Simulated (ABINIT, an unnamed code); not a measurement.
Computed results, one entry a study.

```json
{"subject": "ZrB2 (P6/mmm): zone-centre phonons", "lattice_ang": [[3.1331, 0.0, 0.0], [-1.5665, 2.7133, 0.0], [0.0, 0.0, 3.4882]], "atoms": [["Zr", 0.0, 0.0, 0.0], ["B", 0.3333, 0.6667, 0.5], ["B", 0.6667, 0.3333, 0.5]], "method": "DFT LDA, scalar-relativistic, plane waves, JTH PAW pseudopotentials", "program": "ABINIT 10.8.3", "settings_of_one_run": "cutoff 18 Ha, 9×9×8 k-mesh, nonlocal form spherical harmonics, Gaussian occupations, smearing width 0.01 Ha, q point (0, 0, 0), tolvrs 1.00e-10", "notes": "In a metal the frequencies hang on the k mesh and the smearing, most of all near Kohn anomalies.", "results": {"space_group_after_relaxation": "P6/mmm", "volume_per_atom": "9.88 Å³", "highest_optical_zone_centre_mode_no_lo_to_term": "791.5 cm⁻¹", "lowest_optical_zone_centre_mode": "465.4 cm⁻¹", "imaginary_optical_modes_at_the_zone_centre_no_q_mesh_in_this_session": "none"}}
```

Measured cost of this study's runs, whether or not they are used above (LDA, ZrB2, 3 atoms), on shared hosts:

| program | run | k-mesh | cutoff | hardware | wall time |
| --- | --- | --- | --- | --- | --- |
| unnamed code | SCF | 6×6×6 | 420 eV | 4 threads of Intel Xeon at 2.70GHz | 0.68 s |
| unnamed code | cell relaxation | 9×9×6 | 420 eV | 4 threads of Intel Xeon at 2.70GHz | 2.9 s |
| unnamed code | cell relaxation | 12×12×10 | 420 eV | 4 threads of Intel Xeon at 2.70GHz | 4.7 s |

Each time is that of one step. Some steps read the files of earlier runs, which need not all be listed here.

[Host names and launcher messages were left out of these logs when they were recorded.]

[Logs are printed without paths, hosts, clocks, repeated set-up lines and the standing remarks that a program may print on its own settings, such as how far it seeks lower states.]

[Hosts, paths, dates, database ids (printed as entryN), source tags and the programs' standing remarks are cut or masked in the printed files.]
